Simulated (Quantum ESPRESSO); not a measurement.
# Pd (Palladium): vibrational entropy S against temperature, fitted and tested on a withheld row

System: Pd (Palladium), 1 Pd in the cell, space group Fm-3m. Cell as run: a = 2.784, b = 2.784, c = 2.784 Å, angles 60.0, 60.0, 60.0°, 1 atoms. From the study “Pd (Palladium): phonons and their coupling to the electrons”.

Method: DFT PBE, scalar-relativistic, plane waves, PseudoDojo norm-conserving pseudopotentials (Quantum ESPRESSO 7.5). Settings shared by all rows: cutoff 82 Ry, 16×16×16 k-mesh, Marzari-Vanderbilt occupations, smearing width 0.02 Ry, 4×4×4 q-mesh, acoustic sum rule “crystal”, DOS mesh 20×20×20. These are harmonic frequencies at zero temperature: anharmonic shifts and linewidths and thermal expansion are left out.

Harmonic thermodynamic functions per atom, summed over the density of states scaled to three modes an atom; melting is ignored.

The table, with one value held back:

| temperature (K) | vibrational entropy S (J/mol-atom/K) |
| --- | --- |
| 0 | 0.00 |
| 50 | 3.78 |
| 100 | 13.04 |
| 200 | 27.40 |
| 300 | 36.91 |
| 400 | ? |
| 500 | 49.33 |
| 600 | 53.82 |
| 700 | 57.63 |
| 800 | 60.94 |
| 900 | 63.86 |
| 1000 | 66.48 |

In doubt: a PseudoDojo file used here is known to give poor structures and forces, which bears on pressures, cells, forces and phonons.

Q: Fit the rows given and predict the vibrational entropy S at temperature = 400 K.

**Law.** At high temperature the harmonic entropy is S = 3R [ln(T/θ₀) + 1] + b/T², with kθ₀ the geometric mean of ħω, so S − 3R ln T is a straight line in 1/T² (3R = 24.943 J/(mol K), T in K). Only rows from 300 K up are used. In symbols, S − 3R ln T = c0 + c1 (10⁴/T²), with vibrational entropy S in J/mol-atom/K.

**Fit.** Least squares on 7 rows: the means are 0.0338953 for 10⁴/T² and -105.714 for S − 3R ln T; the sums about the means are Sxx = 0.00758787 and Sxy = 0.0346854. So c1 = Sxy/Sxx = 4.5712 and c0 = -105.714 − c1 × 0.0338953 = -105.869.

| temperature (K) | 10⁴/T² | S − 3R ln T | computed | fit | computed − fit |
| --- | --- | --- | --- | --- | --- |
| 300 | 0.11111 | -105.3617 | 36.91 | 36.911 | -0.001 |
| 500 | 0.04 | -105.6835 | 49.33 | 49.327 | 0.003 |
| 600 | 0.027778 | -105.7412 | 53.82 | 53.819 | 0.001 |
| 700 | 0.020408 | -105.7762 | 57.63 | 57.631 | -0.001 |
| 800 | 0.015625 | -105.7969 | 60.94 | 60.939 | 0.001 |
| 900 | 0.012346 | -105.8149 | 63.86 | 63.862 | -0.002 |
| 1000 | 0.01 | -105.8229 | 66.48 | 66.480 | 0.000 |

The intercept is 3R (1 − ln θ₀), so θ₀ = exp(1 − c0/3R) = 189 K, or 132 cm⁻¹.

**Prediction.** At temperature = 400 K, 10⁴/T² = 0.0625, the fit gives S − 3R ln T = -105.5833, so the law predicts 43.864 J/mol-atom/K. The computed value is 43.86 J/mol-atom/K, within one unit of its last digit of the prediction. The row lies between fitted rows, so this is an interpolation.

Measured cost of this study's runs, whether or not they are used above (PBE, Pd, 1 atom, k-mesh 16×16×16, cutoff 82 Ry, q-mesh 4×4×4), on shared hosts:

| program | run | hardware | wall time |
| --- | --- | --- | --- |
| Quantum ESPRESSO's ph.x | phonons by linear response | 8 MPI ranks of Arm Neoverse V2 | 31 min |
| Quantum ESPRESSO's matdyn.x | phonon density of states, Eliashberg function | 1 thread of Arm Neoverse V2 | 27 s |

Each time is that of one step. Some steps read the files of earlier runs, which need not all be listed here.

[Hosts, paths, dates, database ids (printed as entryN), source tags and the programs' standing remarks are cut or masked in the printed files.]
